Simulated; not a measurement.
# Angle-resolved view of bilayer T-TiS2, part 2 of 3

Wanted: the bands by layer, the work function or ionisation potential, and valence spectra of bilayer T-TiS2.

DFT, PBE, plane-wave PAW, default files, scalar-relativistic.

So far, work function, upper face (eV): step 3 (relaxation) 5.86.

## 4. Bands by layer

This is the main run. States are solved along the surface zone's path and weighed by where they lie along the normal, since photoemission sees the top layers.

input.yaml reads:

```yaml
crystal:
  lattice:
    - [3.425741693, -3.0e-10, 0.0]
    - [-1.7128708463, 2.9667793331, 0.0]
    - [0.0, 0.0, 23.8789473812]
  atoms:
    - { symbol: S, position: [0.6666666667, 0.3333333333, 0.6746033109] }
    - { symbol: Ti, position: [0.3333333333, 0.6666666667, 0.6155733294] }
    - { symbol: S, position: [0.0, 0.0, 0.556912309] }
    - { symbol: S, position: [0.6666666667, 0.3333333333, 0.4430380176] }
    - { symbol: Ti, position: [0.3333333333, 0.6666666667, 0.38437702] }
    - { symbol: S, position: [0.0, 0.0, 0.3253470191] }
kpoints:
  mp_grid: { grid: [12, 12, 1] }
scf:
  occupations: { method: fermi_dirac, width: 0.05 }
  n_extra_bands: 8
hamiltonian:
  xc: pbe
  pseudopotentials: { kind: paw }
output:
  forces: true
  write_potential: true
  volumetric_format: []
  efg: { contact_densities: true }
  dos:
    projected: true
    de: 0.05
    e_range: [-30, 12]
    method: { smearing: { sigma: 0.15, scheme: gaussian } }
  eigenstates:
    kpoints:
      - [0.33333333, 0.33333333, 0.0]
      - [0.31666667, 0.31666667, 0.0]
      - [0.3, 0.3, 0.0]
      - [0.28333333, 0.28333333, 0.0]
      - [0.26666667, 0.26666667, 0.0]
      - [0.25, 0.25, 0.0]
      # [... 40 more points ...]
      - [0.36666667, 0.26666667, 0.0]
      - [0.35, 0.3, 0.0]
    e_range: [-8.0, 4.0]
    unfold:
      supercell_matrix: [[1, 0, 0], [0, 1, 0], [0, 0, 1]]
      layers:
        axis: 3
        edges: [0.146573, 0.402165, 0.455959, 0.544041, 0.597835, 0.853427]
```

Command:

```
> dft run input.yaml --threads 2 --pin off --max-ram 4096MiB --backend cpu --events-out ev --progress --plain --runs-dir out
```

Numbers of over 12 decimals in the logs are rounded to 6 here.

Log:

```text
[...]
Crystal: 6 atoms, lattice volume = 242.692 Å³
Basis set: ecut = 420 eV, 4747 PW (Γ), exchange–correlation on 48×48×320 points (8 copies of the dense FFT grid, shifted against one another)
Bands: 32, of which v1, the nominal top of the filled ones, is band 24 counted from 1 (23 counted from 0)
Symmetry: 12 space group operations
[...]
k-points: 19 of 144
[...]
SCF iter   1: F=—  HF=-8615.334378 eV  |F-HF|=—  |Δ(HF+E_count)|=         —  Δρ=2.80e-3  dr2=5.42e-2  ethr=1.77e-3  ⟨swp⟩=8.6  Hψ=3140  notcnv=0
[...]
SCF iter   7: F=-8615.332136 eV  HF=-8615.332136 eV  |F-HF|=1.93e-8  |Δ(HF+E_count)|=   1.06e-6  Δρ=5.29e-6  dr2=7.66e-8  ethr=2.08e-10  ⟨swp⟩=15.7  Hψ=5184  notcnv=0
SCF 1 converged in 7 iterations: F = -8615.332136 eV  dr2 = 7.66e-8
[...]
WARN: The input density's exchange-correlation potential varies sharply where the density is thin. Do not read a vacuum level from v_tot or v_xc, or from such a field of the output density. On a cell that repeats whose density bears no net charge and no dipole along the vacuum's axis use v_es (v_loc + v_h of the components); under efield.dipole_correction with no amplitude use v_es + v_field, which holds any external [...]
SCF converged after 7 iterations
Free energy (F): -8615.332136 eV
[...]
Internal energy: -8615.327353 eV  (E = F + TS)
E sigma→0 (E₀):  -8615.329745 eV
Entropy (-TS):   -0.004783 eV (-0.797 meV/atom)
Fermi energy:    0.601540 eV
[...]
--- Forces (eV/Å), atoms counted from 1 ---
  atom   1  S      0.00000000    -0.00000000     0.10060322
  atom   2  Ti    -0.00000000     0.00000000     0.08948982
  atom   3  S     -0.00000000     0.00000000     0.03417455
  atom   4  S      0.00000000    -0.00000000    -0.03417455
  atom   5  Ti     0.00000000    -0.00000000    -0.08948982
  atom   6  S     -0.00000000     0.00000000    -0.10060322
  max |Σ_I F_I| component: 4.16e-17 eV/Å
[...]
atom   1  S  V_zz =    -2.148975   η = 0.0000   by run symmetry: allowed
            electrostatic potential = -1626.369652 V   contact ρ = 19769.566582 e/Å³
  atom   2  Ti V_zz =    -1.860910   η = 0.0000   by run symmetry: allowed
            electrostatic potential = -2517.435903 V   contact ρ = 56786.487118 e/Å³
  atom   3  S  V_zz =    -1.029233   η = 0.0000   by run symmetry: allowed
            electrostatic potential = -1626.275282 V   contact ρ = 19769.722764 e/Å³
  atom   4  S  V_zz =    -1.029233   η = 0.0000   by run symmetry: allowed
            electrostatic potential = -1626.275282 V   contact ρ = 19769.722764 e/Å³
  atom   5  Ti V_zz =    -1.860910   η = 0.0000   by run symmetry: allowed
            electrostatic potential = -2517.435903 V   contact ρ = 56786.487118 e/Å³
  atom   6  S  V_zz =    -2.148975   η = 0.0000   by run symmetry: allowed
            electrostatic potential = -1626.369652 V   contact ρ = 19769.566582 e/Å³
--- Band table (eV; the first three rows and the last of 19) ---
  k-point 0: bands = [... 20 lower, 0.5046, 0.5046, 0.6205, 0.6205, 1.0495, 1.0495, 1.0617, 1.0617, ... 4 higher]
  k-point 1: bands = [... 20 lower, -0.0516, 0.1074, 0.1257, 0.2421, 1.2185, 1.2322, 1.4063, 1.4337, ... 4 higher]
  k-point 2: bands = [... 20 lower, -0.5782, -0.3601, -0.2293, 0.1187, 1.1692, 1.2013, 1.8205, 1.8549, ... 4 higher]
  k-point 18: bands = [... 20 lower, -1.8980, -1.8029, -1.6296, -1.6296, 1.6907, 1.7060, 2.1308, 2.1308, ... 4 higher]
```

Wall time 14 s (2 threads of Arm Neoverse V1, shared host); peak memory 0.57 GiB.

This step gave:

```
free energy                                    : -8615.3321 eV
energy at zero smearing                        : -8615.3297 eV
smearing term TS                               : 0.004783 eV
Fermi energy                                   : 0.6015 eV
symmetry operations                            : 12
share of occupied states in no projected shell : 0.0093 of the occupied states in the window
DOS at the Fermi level                         : 0.5976 states/eV/cell
```

A(k,E), total over k along the path and E. Zero: Fermi level.

Values in eV⁻¹, 12 rows by 16 columns, each cell a mean:
```
0.7 1.3 1.7 1.4 0.9 0.3 0.2 0.2 0.7 1.2 0.7 0.5 0.5 0.5 0.6 0.7
4.6 4.4 4.1 3.7 3.3 2.2 1.5 1.9 3.2 3.8 3.8 3.8 3.8 3.9 4.1 4.5
1.6 1.9 2.2 2.3 2.9 4.1 4.8 4.5 3.0 2.1 1.5 1.0 0.9 1.8 2.1 1.7
0.1 0.2 0.2 0.4 1.1 2.7 5.0 4.1 1.7 0.9 1.0 1.5 1.6 0.6 0.2 0.1
0.2 0.3 1.4 2.1 3.1 3.4 0.8 1.8 3.6 3.6 3.0 2.4 2.1 0.8 0.3 0.2
3.1 3.0 2.1 2.8 2.5 0.8 1.2 1.0 1.6 1.1 1.6 2.2 2.4 3.6 3.3 3.1
3.4 4.3 4.6 3.4 2.8 3.6 4.0 3.9 3.0 3.7 3.3 3.9 4.1 4.2 4.4 3.4
3.4 2.5 2.9 3.5 2.7 1.6 1.0 1.2 2.3 3.0 3.1 1.7 1.5 1.5 2.2 3.4
3.0 3.0 2.0 1.2 1.2 1.1 1.1 1.1 1.1 1.2 2.0 2.2 1.3 1.7 2.7 3.0
0.2 0.2 0.1 0.1 0.1 0.2 0.4 0.3 0.1 0.1 0.1 0.7 1.7 1.4 0.4 0.2
0.1 0.1 0.0 0.0 0.0 0.0 0.0 0.0 0.0 0.0 0.0 0.1 0.1 0.1 0.1 0.1
0.0 0.0 0.0 0.0 0.0 0.0 0.0 0.0 0.0 0.0 0.0 0.0 0.0 0.0 0.0 0.0
```
Columns: k along the path (Å⁻¹) from 0 to 2.89; rows upwards: E (eV) from -7.7 to 2.86.

A(k,E), top over k along the path and E. Zero: Fermi level.

Values in eV⁻¹, 12 rows by 16 columns, each cell a mean:
```
0.29 0.48 0.61 0.52 0.31 0.12 0.07 0.08 0.26 0.43 0.26 0.21 0.19 0.19 0.24 0.26
1.87 1.78 1.62 1.43 1.20 0.75 0.49 0.62 1.15 1.46 1.52 1.59 1.63 1.66 1.71 1.85
0.64 0.72 0.83 0.90 1.08 1.51 1.78 1.63 1.11 0.76 0.54 0.35 0.31 0.65 0.77 0.65
0.05 0.06 0.07 0.12 0.32 0.79 1.42 1.20 0.50 0.29 0.35 0.52 0.56 0.21 0.06 0.05
0.06 0.09 0.41 0.61 0.92 0.99 0.23 0.53 1.05 1.05 0.88 0.68 0.59 0.24 0.08 0.06
0.93 0.87 0.62 0.84 0.72 0.26 0.39 0.32 0.47 0.31 0.48 0.70 0.78 1.10 0.96 0.93
1.03 1.32 1.36 0.97 0.85 1.15 1.29 1.26 0.94 1.12 0.97 1.13 1.17 1.20 1.34 1.04
1.09 0.76 0.97 1.14 0.92 0.56 0.35 0.42 0.79 1.01 1.02 0.56 0.45 0.46 0.62 1.08
0.65 0.73 0.44 0.27 0.28 0.31 0.32 0.31 0.29 0.28 0.46 0.59 0.38 0.47 0.71 0.65
0.04 0.04 0.03 0.03 0.03 0.06 0.11 0.08 0.04 0.03 0.04 0.18 0.43 0.34 0.09 0.04
0.02 0.02 0.01 0.01 0.01 0.01 0.01 0.01 0.01 0.01 0.01 0.02 0.02 0.02 0.02 0.02
0.01 0.01 0.01 0.01 0.01 0.01 0.01 0.01 0.01 0.01 0.01 0.01 0.01 0.01 0.01 0.01
```
Columns: k along the path (Å⁻¹) from 0 to 2.89; rows upwards: E (eV) from -7.7 to 2.86.

A(k,E), middle over k along the path and E. Zero: Fermi level.

Ten even steps from '0' (0.00 eV⁻¹) to '9' (0.89 eV⁻¹), each cell a mean:
```
001122111000000011000000000000
000000000000000000000000000000
221111112221112222211000001122
011111222212221221000000000010
000011111221112111000000011100
000000000001310001122222210000
000000001236663221000000000000
000000343464346444310000000000
000036435630002556655433210000
012641122223332220144344654210
998323222000100021001332356899
987665322112221124445678876789
113652322221112222212433346411
133114432100000123342111111231
743355421222222212343333333347
456643455411011355444211111454
000000000244444200001343344100
000000000000000000000001100000
000000000000000000000000000000
000000000000000000000000000000
000000000000000000000000000000
000000000000000000000000000000
```
Columns: k along the path (Å⁻¹) from 0 to 2.89; rows upwards: E (eV) from -7.7 to 2.86.

Peaks of A(k,E) at the labelled points: for each region the eleven nearest the zero at most, each over 6 % of that point's highest, and the highest may be left out; weight and spread sum the levels within three half widths or 0.3 eV, so near peaks share levels. Peaks of the spectral function, the first 40 of 73 rows:

| point | weight on | E (eV) | A (1/eV) | weight near the peak | rms spread of levels (eV) |
| --- | --- | --- | --- | --- | --- |
| K | total | -4.34 | 8.398 | 5 | 0.129 |
| K | total | -4.08 | 8.957 | 6 | 0.167 |
| K | total | -2.8 | 4.315 | 1 | 0 |
| K | total | -2.48 | 9.405 | 5 | 0.121 |
| K | total | -2.24 | 8.165 | 5 | 0.121 |
| K | total | 1.1 | 6.861 | 2 | 0.008 |
| K | total | 1.54 | 8.443 | 4 | 0.085 |
| K | total | 1.68 | 8.309 | 4 | 0.085 |
| K | top | -4.08 | 3.219 | 1.622 | 0.147 |
| K | top | -2.8 | 1.393 | 0.333 | 0 |
| K | top | -2.48 | 2.744 | 1.482 | 0.124 |
| K | top | -2.24 | 2.529 | 1.482 | 0.124 |
| K | top | 1.1 | 2.664 | 0.774 | 0.008 |
| K | top | 1.54 | 3.46 | 1.651 | 0.085 |
| K | top | 1.68 | 3.433 | 1.651 | 0.085 |
| K | middle | -4.34 | 1.353 | 0.575 | 0.093 |
| K | middle | -2.78 | 0.577 | 0.557 | 0.124 |
| K | middle | -2.48 | 1.76 | 0.863 | 0.123 |
| K | middle | -2.24 | 1.267 | 0.863 | 0.123 |
| K | middle | 1.54 | 0.383 | 0.164 | 0.083 |
| Γ | total | -5.04 | 3.264 | 1 | 0 |
| Γ | total | -4.14 | 3.29 | 1 | 0 |
| Γ | total | -2.82 | 12.48 | 4 | 0.016 |
| Γ | total | -1.84 | 3.414 | 1 | 0 |
| Γ | total | -0.6 | 3.765 | 1 | 0 |
| Γ | total | -0.02 | 10.24 | 4 | 0.058 |
| Γ | total | 0.46 | 13.32 | 4 | 0.006 |
| Γ | total | 1.06 | 3.857 | 1 | 0 |
| Γ | total | 1.42 | 3.603 | 1 | 0 |
| Γ | top | -5.04 | 0.85 | 0.258 | 0 |
| Γ | top | -4.14 | 1.216 | 0.372 | 0 |
| Γ | top | -2.82 | 4.084 | 1.308 | 0.016 |
| Γ | top | -1.84 | 1.072 | 0.314 | 0 |
| Γ | top | -0.6 | 1.064 | 0.28 | 0 |
| Γ | top | -0.02 | 2.748 | 1.042 | 0.058 |
| Γ | top | 0.46 | 5.146 | 1.568 | 0.006 |
| Γ | top | 1.06 | 1.363 | 0.357 | 0 |
| Γ | top | 1.42 | 1.087 | 0.294 | 0 |
| Γ | middle | -5.04 | 0.896 | 0.279 | 0 |
| Γ | middle | -4.16 | 0.413 | 0.126 | 0 |

The DOS has structure finer than the step of the table below, so its rows give means over 0.5 eV, whole bins alone (the curve runs from -15.5 to 2.58 eV). Peaks (eV: height): total -11.93: 12.3, -3.92: 6.64, -2.73: 14.9, 1.57: 12.3; S 3p -3.92: 4.92, -2.73: 9.48, -1.43: 5.03, 1.48: 1.87; Ti 3d -2.73: 4.94, 0.68: 4.84, 1.57: 10.3; S 3s -11.93: 11.0; Ti 4s -13.22: 0.493, -4.72: 0.288, 1.77: 0.184.

* holds the states left over by the projection beside any projected weight of its own. Table of DOS by E, zero at the Fermi level; means over each step; values in states/eV/cell:

| E (eV) | total | S 3p | Ti 3d | S 3s | Ti 4s | Ti 4p* |
| --- | --- | --- | --- | --- | --- | --- |
| -14.5 | 0 | 0 | 0 | 0 | 0 | 0 |
| -14.0 | 0.0385 | 3.1e-4 | 2.3e-5 | 0.0222 | 0.0159 | 3.6e-5 |
| -13.5 | 0.821 | 0.0136 | 0.00167 | 0.495 | 0.307 | 0.00194 |
| -13.0 | 1.59 | 0.0420 | 0.0128 | 1.07 | 0.453 | 0.00810 |
| -12.5 | 3.38 | 0.0834 | 0.140 | 2.77 | 0.365 | 0.0208 |
| -12.0 | 9.36 | 0.123 | 0.722 | 8.27 | 0.177 | 0.0574 |
| -11.5 | 0.812 | 0.00916 | 0.0613 | 0.731 | 0.00387 | 0.00640 |
| -11.0 | 0 | 0 | 0 | 0 | 0 | 0 |
| -10.5 | 0 | 0 | 0 | 0 | 0 | 0 |
| -10.0 | 0 | 0 | 0 | 0 | 0 | 0 |
| -9.5 | 0 | 0 | 0 | 0 | 0 | 0 |
| -9.0 | 0 | 0 | 0 | 0 | 0 | 0 |
| -8.5 | 0 | 0 | 0 | 0 | 0 | 0 |
| -8.0 | 0 | 0 | 0 | 0 | 0 | 0 |
| -7.5 | 0 | 0 | 0 | 0 | 0 | 0 |
| -7.0 | 0 | 0 | 0 | 0 | 0 | 0 |
| -6.5 | 0 | 0 | 0 | 0 | 0 | 0 |
| -6.0 | 0 | 0 | 0 | 0 | 0 | 0 |
| -5.5 | 0.199 | 0.135 | 0.0349 | 0.00229 | 0.0250 | 0.00178 |
| -5.0 | 2.40 | 1.68 | 0.418 | 0.0504 | 0.229 | 0.0255 |
| -4.5 | 4.82 | 3.63 | 0.798 | 0.0909 | 0.230 | 0.0722 |
| -4.0 | 5.87 | 4.37 | 0.993 | 0.192 | 0.202 | 0.107 |
| -3.5 | 3.96 | 2.81 | 0.827 | 0.119 | 0.131 | 0.0694 |
| -3.0 | 7.96 | 5.28 | 2.38 | 0.106 | 0.0742 | 0.119 |
| -2.5 | 7.93 | 5.30 | 2.29 | 0.166 | 0.0555 | 0.114 |
| -2.0 | 4.76 | 3.77 | 0.750 | 0.114 | 0.0333 | 0.0864 |
| -1.5 | 5.57 | 4.63 | 0.735 | 0.0868 | 0.0223 | 0.104 |
| -1.0 | 2.89 | 2.42 | 0.397 | 0.0263 | 0.00390 | 0.0443 |
| -0.5 | 1.48 | 1.26 | 0.195 | 0.0103 | 0.00250 | 0.0182 |
| 0.0 | 0.866 | 0.258 | 0.566 | 0.0137 | 0.00793 | 0.0204 |
| 0.5 | 4.56 | 0.722 | 3.63 | 0.0597 | 0.0426 | 0.103 |
| 1.0 | 4.31 | 0.811 | 3.38 | 0.0163 | 0.0211 | 0.0778 |
| 1.5 | 10.1 | 1.66 | 8.29 | 0.0211 | 0.0645 | 0.100 |
| 2.0 | 4.28 | 0.713 | 3.45 | 0.0106 | 0.0703 | 0.0354 |

This run's widths, added to any smearing of the DOS itself: Gaussian 0.45 eV, Lorentzian 0.05 eV plus 0.08 an eV of depth. Intensity against binding energy, zero at the Fermi level; values in % of the maximum within 13 eV:

| binding energy (eV) | 40.8 eV | 1486.7 eV | 5950 eV |
| --- | --- | --- | --- |
| -1.0 | 0.746 | 0.800 | 0.413 |
| -0.5 | 1.17 | 1.14 | 0.534 |
| 0.0 | 4.43 | 3.38 | 1.22 |
| 0.5 | 12.2 | 13.0 | 4.20 |
| 1.0 | 22.8 | 24.8 | 8.01 |
| 1.5 | 36.4 | 40.2 | 13.5 |
| 2.0 | 42.3 | 39.4 | 14.0 |
| 2.5 | 81.6 | 51.8 | 17.9 |
| 3.0 | 81.1 | 49.3 | 16.7 |
| 3.5 | 43.0 | 34.8 | 13.5 |
| 4.0 | 40.3 | 38.9 | 15.7 |
| 4.5 | 31.8 | 31.6 | 12.7 |
| 5.0 | 18.3 | 18.1 | 7.83 |
| 5.5 | 6.60 | 6.83 | 3.29 |
| 6.0 | 2.58 | 3.11 | 1.81 |
| 6.5 | 1.56 | 2.30 | 1.58 |
| 7.0 | 1.16 | 2.12 | 1.64 |
| 7.5 | 0.982 | 2.20 | 1.85 |
| 8.0 | 0.914 | 2.48 | 2.22 |
| 8.5 | 0.935 | 2.98 | 2.78 |
| 9.0 | 1.05 | 3.82 | 3.66 |
| 9.5 | 1.30 | 5.24 | 5.11 |
| 10.0 | 1.80 | 7.82 | 7.71 |
| 10.5 | 2.90 | 13.1 | 13.1 |
| 11.0 | 5.70 | 26.4 | 26.3 |
| 11.5 | 13.1 | 61.2 | 61.1 |
| 12.0 | 20.8 | 98.9 | 98.9 |
| 12.5 | 15.7 | 79.4 | 79.6 |
| 13.0 | 8.49 | 46.7 | 47.1 |
| 13.5 | 4.61 | 26.4 | 26.8 |
| 14.0 | 2.53 | 14.2 | 14.4 |
| 14.5 | 1.51 | 8.07 | 8.13 |
| 15.0 | 1.01 | 5.17 | 5.19 |
| 15.5 | 0.730 | 3.62 | 3.62 |

Maxima picked by a test of local sharpness, so broad peaks and shoulders can be missing; peaks within 0.45 eV of a curve's cut are left out. Valence peaks, by row:

| photon energy (eV) | binding energy (eV) | height (% of the maximum within 13 eV) | main shell | its share (%) |
| --- | --- | --- | --- | --- |
| 40.8 | 12.05 | 20.92 | S 3s | 58.34 |
| 40.8 | 2.75 | 100 | Ti 3d | 85.11 |
| 1487 | 12.05 | 100 | S 3s | 97.5 |
| 1487 | 3.95 | 38.97 | S 3p | 76.48 |
| 1487 | 2.75 | 58.43 | S 3p | 78.17 |
| 1487 | 1.6 | 40.83 | S 3p | 85.69 |
| 5950 | 12.05 | 100 | S 3s | 98.2 |
| 5950 | 3.95 | 15.76 | S 3p | 54.67 |
| 5950 | 2.7 | 19.45 | S 3p | 67.66 |

From the Fermi level. Planar mean, electrostatic potential against z:

| z (Å) | planar mean, electrostatic potential (eV) |
| --- | --- |
| 0 | 5.86 |
| 1 | 5.86 |
| 2 | 5.86 |
| 3 | 5.86 |
| 4 | 5.85 |
| 5 | 5.85 |
| 6 | 5.69 |
| 7 | 1.80 |
| 8 | -6.60 |
| 9 | -8.80 |
| 10 | -6.34 |
| 11 | -3.44 |
| 12 | 4.52 |
| 13 | -4.74 |
| 14 | -6.35 |
| 15 | -8.21 |
| 16 | -6.45 |
| 17 | 3.15 |
| 18 | 5.74 |
| 19 | 5.85 |
| 20 | 5.85 |
| 21 | 5.86 |
| 22 | 5.86 |
| 23 | 5.86 |

Shapes are the site's partial DOS without matrix elements, which overweights lines from ligand s bands. The intensity by emission energy less the core level's binding energy, zero at the Fermi level; read off at these points; values in % of the unpolarised maximum:

| emission energy less the core level's binding energy (eV) | S K-beta | S K-beta, E along x | S K-beta, E along y | S K-beta, E along z | S L2,3 | Ti L-alpha |
| --- | --- | --- | --- | --- | --- | --- |
| -15.50 | 0.434 | 0.419 | 0.419 | 0.464 | 3.57 | 0.468 |
| -15.00 | 0.500 | 0.477 | 0.477 | 0.545 | 5.11 | 0.608 |
| -14.50 | 0.596 | 0.559 | 0.559 | 0.669 | 7.97 | 0.837 |
| -14.00 | 0.749 | 0.687 | 0.687 | 0.873 | 14.0 | 1.25 |
| -13.50 | 0.988 | 0.887 | 0.887 | 1.19 | 25.9 | 2.10 |
| -13.00 | 1.30 | 1.16 | 1.16 | 1.60 | 46.4 | 4.00 |
| -12.50 | 1.60 | 1.40 | 1.40 | 1.98 | 79.7 | 7.69 |
| -12.00 | 1.66 | 1.45 | 1.45 | 2.09 | 99.0 | 10.3 |
| -11.50 | 1.46 | 1.30 | 1.30 | 1.78 | 62.4 | 7.22 |
| -11.00 | 1.27 | 1.19 | 1.19 | 1.44 | 27.2 | 3.60 |
| -10.50 | 1.24 | 1.21 | 1.21 | 1.31 | 13.4 | 2.01 |
| -10.00 | 1.33 | 1.32 | 1.32 | 1.34 | 7.83 | 1.37 |
| -9.50 | 1.49 | 1.50 | 1.50 | 1.47 | 5.14 | 1.09 |
| -9.00 | 1.74 | 1.77 | 1.77 | 1.68 | 3.64 | 0.990 |
| -8.50 | 2.08 | 2.13 | 2.13 | 1.99 | 2.72 | 0.992 |
| -8.00 | 2.58 | 2.66 | 2.66 | 2.43 | 2.12 | 1.08 |
| -7.50 | 3.32 | 3.43 | 3.43 | 3.08 | 1.71 | 1.27 |
| -7.00 | 4.48 | 4.67 | 4.67 | 4.09 | 1.43 | 1.62 |
| -6.50 | 6.51 | 6.85 | 6.85 | 5.82 | 1.24 | 2.27 |
| -6.00 | 10.7 | 11.4 | 11.4 | 9.25 | 1.15 | 3.79 |
| -5.50 | 20.4 | 22.0 | 22.0 | 17.2 | 1.35 | 8.51 |
| -5.00 | 39.2 | 41.7 | 41.7 | 34.0 | 2.30 | 19.6 |
| -4.50 | 60.7 | 64.2 | 64.2 | 53.6 | 3.58 | 32.2 |
| -4.00 | 73.1 | 76.6 | 76.6 | 66.2 | 5.18 | 40.8 |
| -3.50 | 77.5 | 78.6 | 78.6 | 75.3 | 4.47 | 49.7 |
| -3.00 | 93.6 | 94.4 | 94.4 | 92.0 | 4.21 | 86.6 |
| -2.72 | 99.9 | 101 | 101 | 98.1 | 4.92 | 99.5 |
| -2.62 | 99.5 | 100 | 100 | 98.3 | 5.06 | 95.6 |
| -2.50 | 97.5 | 97.4 | 97.4 | 97.6 | 5.10 | 86.2 |
| -2.00 | 87.1 | 84.0 | 84.0 | 93.2 | 4.16 | 46.5 |
| -1.50 | 80.4 | 75.3 | 75.3 | 90.7 | 3.06 | 34.2 |
| -1.00 | 58.7 | 52.0 | 52.0 | 72.1 | 1.52 | 22.5 |
| -0.50 | 34.6 | 29.4 | 29.4 | 44.9 | 0.774 | 12.7 |
| 0.00 | 16.4 | 14.4 | 14.4 | 20.2 | 0.405 | 5.92 |
| 0.50 | 8.10 | 7.38 | 7.38 | 9.39 | 0.298 | 2.29 |
| 1.00 | 5.06 | 4.71 | 4.71 | 5.72 | 0.258 | 1.38 |

The spectra weight each projected shell by its atomic cross section (Dirac–Hartree–Slater) and angular factor, for unpolarised light with the analyser at 54.7° from the beam. Broadening, on top of any smearing of the DOS itself: a Gaussian of 0.45 eV and a Lorentzian of 0.05 eV plus 0.08 times the binding energy (full widths), Fermi edge at 300 K. Each atom is damped by exp[−depth/(λ cos θ)], θ = 30° from the normal, λ from the universal curve. Curves are cut 10 eV under the photon energy, above any shell that the free atom's threshold puts out of reach, or at the lower edge of the window: 15.6 eV at 40.8 eV, 15.6 eV at 1486.7 eV and 15.6 eV at 5950 eV. A star in tables and legends marks shells that hold the states left over by the projection (0.9 % of the filled ones), a stand-in for orbitals that the files don't project on. Dipole terms alone, which is rough above 3 keV; no background, satellites or final-state effects.

How the area divides among the shells (%):

| shell | 40.8 eV | 1486.7 eV | 5950 eV |
| --- | --- | --- | --- |
| S 3s | 10.7 | 56.7 | 80.4 |
| S 3p | 17.5 | 37.0 | 15.1 |
| Ti 4s | 0.5 | 2.1 | 3.9 |
| Ti 3d | 71.2 | 4.0 | 0.5 |

Regions along c: top from 14.3 to 20.4 Å, middle from 10.9 to 13.0 Å. The middle region lies between layers and holds no atom.

States with weight above 0.08 nearest the zero at K of the zone, within the window kept, -5.3 to 2.9 eV (levels that the program groups as degenerate share a row):

| E (eV) | weight, total | weight, top | weight, middle |
| --- | --- | --- | --- |
| -4.07 | 2.00 | 0.84 | 0.05 |
| -3.90 | 1.00 | 0.30 | 0.07 |
| -2.80 | 1.00 | 0.33 | 0.12 |
| -2.50 | 2.00 | 0.61 | 0.44 |
| -2.40 | 1.00 | 0.23 | 0.12 |
| -2.23 | 2.00 | 0.64 | 0.31 |
| 1.09 | 1.00 | 0.39 | 0.01 |
| 1.10 | 1.00 | 0.39 | 0.00 |
| 1.53 | 2.00 | 0.82 | 0.10 |
| 1.70 | 2.00 | 0.83 | 0.06 |

States with weight above 0.08 nearest the zero at Γ of the zone, within the window kept, -5.3 to 2.9 eV (levels that the program groups as degenerate share a row):

| E (eV) | weight, total | weight, top | weight, middle |
| --- | --- | --- | --- |
| -2.84 | 2.00 | 0.65 | 0.09 |
| -2.81 | 2.00 | 0.66 | 0.07 |
| -1.84 | 1.00 | 0.31 | 0.19 |
| -0.59 | 1.00 | 0.28 | 0.20 |
| -0.10 | 2.00 | 0.52 | 0.24 |
| 0.02 | 2.00 | 0.52 | 0.20 |
| 0.45 | 2.00 | 0.79 | 0.01 |
| 0.46 | 2.00 | 0.78 | 0.01 |
| 1.07 | 1.00 | 0.36 | 0.06 |
| 1.43 | 1.00 | 0.29 | 0.15 |

States with weight above 0.08 nearest the zero at M of the zone, within the window kept, -5.3 to 2.9 eV (levels that the program groups as degenerate share a row):

| E (eV) | weight, total | weight, top | weight, middle |
| --- | --- | --- | --- |
| -2.21 | 1.00 | 0.38 | 0.12 |
| -1.55 | 1.00 | 0.30 | 0.10 |
| -1.49 | 1.00 | 0.28 | 0.21 |
| -1.35 | 1.00 | 0.27 | 0.08 |
| 0.07 | 1.00 | 0.37 | 0.05 |
| 0.20 | 1.00 | 0.31 | 0.11 |
| 1.47 | 1.00 | 0.46 | 0.00 |
| 1.47 | 1.00 | 0.46 | 0.00 |
| 1.84 | 1.00 | 0.42 | 0.01 |
| 1.85 | 1.00 | 0.41 | 0.01 |

The largest force component on a free atom is 0.101 eV/Å. The relaxation held a dispersion term that this run leaves out, so the two needn't agree; the term doesn't enter the levels. At the Fermi level the DOS is 0.60 states/eV a cell, and on the broadened curves Ti 3d holds 58 % of the total there.

[end of part 2 of 3]

[Logs are printed without paths, hosts, clocks, repeated set-up lines and the standing remarks that a program may print on its own settings, such as how far it seeks lower states.]

[Hosts, paths, dates, database ids (printed as entryN), source tags and the programs' standing remarks are cut or masked in the printed files.]

[Maps of the electrostatic potential energy from the program leave out the sawtooth potential of an applied field or a dipole correction, so their vacuum need not be flat; work functions include it.]
